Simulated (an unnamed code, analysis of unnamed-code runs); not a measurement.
# Preparing LaNbO4 (C2/c) as a host crystal

Aim: the runs on the perfect crystal LaNbO4 (C2/c) that a defect calculation needs first.

Program: the unnamed code. Level of theory: plane-wave PAW DFT, LDA; single point of the host's primitive cell on a dense mesh, in the first sound run; inputs show where later runs differ. Results are calculated unless marked as measured.

This is a report of a sequence of runs, with most program output left out.

**1. Set-up**

It takes space group C2/c (No. 15, monoclinic). Conventional cell: a = 7.158 Å, b = 11.267 Å, c = 5.101 Å, α = 90.00°, β = 129.75°, γ = 90.00°. La has 8 O at 2.40 to 2.54 Å nearest. Nearest to Nb lie 6 O at 1.85 to 2.34 Å. Nearest to O lie 2 Nb at 1.93 to 2.34 Å and 2 La at 2.45 to 2.54 Å. O has 1 Nb at 1.85 Å and 2 La at 2.40 to 2.46 Å nearest. Farther neighbours and most contacts between anions are not listed.

**2. Primitive cell on a dense mesh**

A dense mesh gives the host's converged energy, against which the supercell's sampling is tested.

Contents of dense/input.yaml:

```yaml
crystal:
  lattice:
    - [3.5788235205, -5.6333765809, 0.0346514704]
    - [3.5788235205, 5.6333765809, 0.0346514704]
    - [-3.2996859338, 0.0, 3.8901159243]
  atoms:
    - { symbol: La, position: [0.6314515945, 0.3685484055, 0.75] }
    - { symbol: La, position: [0.3685484055, 0.6314515945, 0.25] }
    - { symbol: Nb, position: [0.0981265334, 0.9018734666, 0.75] }
    - { symbol: Nb, position: [0.9018734666, 0.0981265334, 0.25] }
    - { symbol: O, position: [0.7984677416, 0.7375102928, 0.3019856991] }
    - { symbol: O, position: [0.2624897072, 0.2015322584, 0.1980143009] }
    - { symbol: O, position: [0.2015322584, 0.2624897072, 0.6980143009] }
    - { symbol: O, position: [0.7375102928, 0.7984677416, 0.8019856991] }
    - { symbol: O, position: [0.0562581468, 0.6451411197, 0.8380141581] }
    - { symbol: O, position: [0.3548588803, 0.9437418532, 0.6619858419] }
    - { symbol: O, position: [0.9437418532, 0.3548588803, 0.1619858419] }
    - { symbol: O, position: [0.6451411197, 0.0562581468, 0.3380141581] }
basis:
  ecutwfc: 420
  xc_grid: 2
hamiltonian:
  xc: lda
kpoints:
  mp_grid: { grid: [6, 6, 7] }
scf:
  occupations: { method: fermi_dirac, width: 0.01 }
  max_iter: 80
```

Launch:

```
$ dft run input.yaml --threads 4 --pin off --max-ram 15073MiB --backend cpu --events-out ev --progress --plain --runs-dir out
```

Wall time 12 s (4 threads of Arm Neoverse V1, shared host); peak memory 0.88 GiB; 42 s of CPU time.

**3. Self-consistent run**

This step: plane-wave PAW DFT, LDA; single point of the defect-free supercell, a test of its k-points (unnamed code).

System of this step: LaNbO4 (C2/c). The cell holds 144 atoms: 24 La, 24 Nb and 96 O. Cell: a = 13.348 Å, b = 13.348 Å, c = 15.303 Å, α = 110.1°, β = 110.1°, γ = 115.1°.

Contents of pristine.sampling/input.yaml:

```yaml
crystal:
  lattice:
    - [7.157647041, -11.2667531618, 0.0693029407]
    - [7.157647041, 11.2667531618, 0.0693029407]
    - [-9.8990578015, 0.0, 11.6703477729]
  atoms:
    - { symbol: La, position: [0.3157257972, 0.1842742028, 0.25] }
    - { symbol: La, position: [0.1842742028, 0.3157257972, 0.0833333333] }
    - { symbol: Nb, position: [0.0490632667, 0.4509367333, 0.25] }
    - { symbol: Nb, position: [0.4509367333, 0.0490632667, 0.0833333333] }
    - { symbol: O, position: [0.3992338708, 0.3687551464, 0.1006618997] }
    - { symbol: O, position: [0.1312448536, 0.1007661292, 0.066004767] }
    - { symbol: O, position: [0.1007661292, 0.1312448536, 0.2326714336] }
    - { symbol: O, position: [0.3687551464, 0.3992338708, 0.2673285664] }
    - { symbol: O, position: [0.0281290734, 0.3225705598, 0.2793380527] }
    - { symbol: O, position: [0.1774294402, 0.4718709266, 0.2206619473] }
    - { symbol: O, position: [0.4718709266, 0.1774294402, 0.0539952806] }
    - { symbol: O, position: [0.3225705598, 0.0281290734, 0.112671386] }
    - { symbol: La, position: [0.3157257972, 0.1842742028, 0.5833333333] }
    - { symbol: La, position: [0.1842742028, 0.3157257972, 0.4166666667] }
    - { symbol: Nb, position: [0.0490632667, 0.4509367333, 0.5833333333] }
    - { symbol: Nb, position: [0.4509367333, 0.0490632667, 0.4166666667] }
    - { symbol: O, position: [0.3992338708, 0.3687551464, 0.433995233] }
    - { symbol: O, position: [0.1312448536, 0.1007661292, 0.3993381003] }
    - { symbol: O, position: [0.1007661292, 0.1312448536, 0.566004767] }
    - { symbol: O, position: [0.3687551464, 0.3992338708, 0.6006618997] }
    - { symbol: O, position: [0.0281290734, 0.3225705598, 0.612671386] }
    - { symbol: O, position: [0.1774294402, 0.4718709266, 0.5539952806] }
    - { symbol: O, position: [0.4718709266, 0.1774294402, 0.387328614] }
    - { symbol: O, position: [0.3225705598, 0.0281290734, 0.4460047194] }
    - { symbol: La, position: [0.3157257972, 0.1842742028, 0.9166666667] }
    - { symbol: La, position: [0.1842742028, 0.3157257972, 0.75] }
    - { symbol: Nb, position: [0.0490632667, 0.4509367333, 0.9166666667] }
    - { symbol: Nb, position: [0.4509367333, 0.0490632667, 0.75] }
    - { symbol: O, position: [0.3992338708, 0.3687551464, 0.7673285664] }
    - { symbol: O, position: [0.1312448536, 0.1007661292, 0.7326714336] }
[... 108 atom lines left out ...]
    - { symbol: O, position: [0.6007661292, 0.6312448536, 0.8993381003] }
    - { symbol: O, position: [0.8687551464, 0.8992338708, 0.933995233] }
    - { symbol: O, position: [0.5281290734, 0.8225705598, 0.9460047194] }
    - { symbol: O, position: [0.6774294402, 0.9718709266, 0.887328614] }
    - { symbol: O, position: [0.9718709266, 0.6774294402, 0.7206619473] }
    - { symbol: O, position: [0.8225705598, 0.5281290734, 0.7793380527] }
basis:
  ecutwfc: 420
  xc_grid: 2
hamiltonian:
  xc: lda
kpoints:
  mp_grid: { grid: [1, 1, 1] }
scf:
  occupations: { method: fermi_dirac, width: 0.01 }
  max_iter: 80
```

It took 46 s on 4 threads; peak memory 3.4 GiB.

This step gave:

* energy over dense mesh: 6.31e-4 eV/atom

**4. Defect free supercell relaxed from its symmetric sites**

This cell, the one that will hold the defects, is built from the relaxed host. Its coarser k-points can move the atoms a little, so it is relaxed from the symmetric sites, as the reference for the test of stability.

This step: plane-wave PAW DFT, LDA; relaxation of the defect-free supercell from its symmetric sites (unnamed code).

pristine.symmetric/input.yaml, as its differences from pristine.sampling/input.yaml of step 3:

```diff
@@ -53 +53,12 @@
   max_iter: 80
+output:
+  forces: true
+relax:
+  f_tol: 0.01
+  max_steps: 60
+  escape_saddle: false
+checkpoint:
+  write: "../pristine.symmetric.run"
+  compress: false
+  write_wavefunctions: false
+  write_every: 100000
```

Run time: 93 s. Hardware: 4 threads; peak memory 3.4 GiB; 6 min of CPU time.

Hardly anything moved in the relaxation; the energy changed by under 0.2 meV an atom.

**5. Defect free supercell relaxed from displaced atoms**

This step: plane-wave PAW DFT, LDA; relaxation of the defect-free supercell from random displacements, a test of the host's stability (unnamed code).

pristine.rattled/input.yaml, as its differences from pristine.symmetric/input.yaml of step 4:

```diff
@@ -57,6 +57,6 @@
   f_tol: 0.01
-  max_steps: 60
-  escape_saddle: false
+  max_steps: 120
+  random_displacement: { amplitude: 0.08, seed: 57 }
 checkpoint:
-  write: "../pristine.symmetric.run"
+  write: "../pristine.rattled.run"
   compress: false
```

The job ended after 3.5 min (4 threads; peak memory 3.5 GiB).

Step by step:

| step | energy less that of the first step (eV) | largest force component (eV/Å) |
| --- | --- | --- |
| 1 | 0.0000 | 4.2779 |
| 2 | -5.5785 | 1.8083 |
| 3 | -7.3711 | 0.1670 |
| 4 | -7.4037 | 0.0133 |
| 5 | -7.4041 | 0.0024 |

The relaxation ends 51 meV an atom lower than the displaced start, with a largest force component of 0.0024 eV/Å.

**6. What came out**

| Item | Value |
| --- | --- |
| supercell relaxed in its symmetry less the displaced and relaxed one | 0.000 eV |
| energy an atom at the zone centre alone less that on the dense mesh | 0.001 eV |

**Reading.** Step 5: The energy fell by 7.404 eV from the randomly displaced start; the atoms end within 0.005 Å of the sites as typed, once the mean shift is taken out. The displaced cell ends within 0.01 eV of the symmetric one relaxed in its symmetry, so no lower structure shows in this supercell. All at zero temperature.

[Logs are printed without paths, hosts, clocks, repeated set-up lines and the standing remarks that a program may print on its own settings, such as how far it seeks lower states.]

[Hosts, paths, dates, database ids (printed as entryN), source tags and the programs' standing remarks are cut or masked in the printed files.]

[Runs of the host that timed out are not shown.]

[For some hosts the program warned that the k-mesh of the response run may be too coarse for force constants and the static dielectric constant; such warnings are not always shown.]
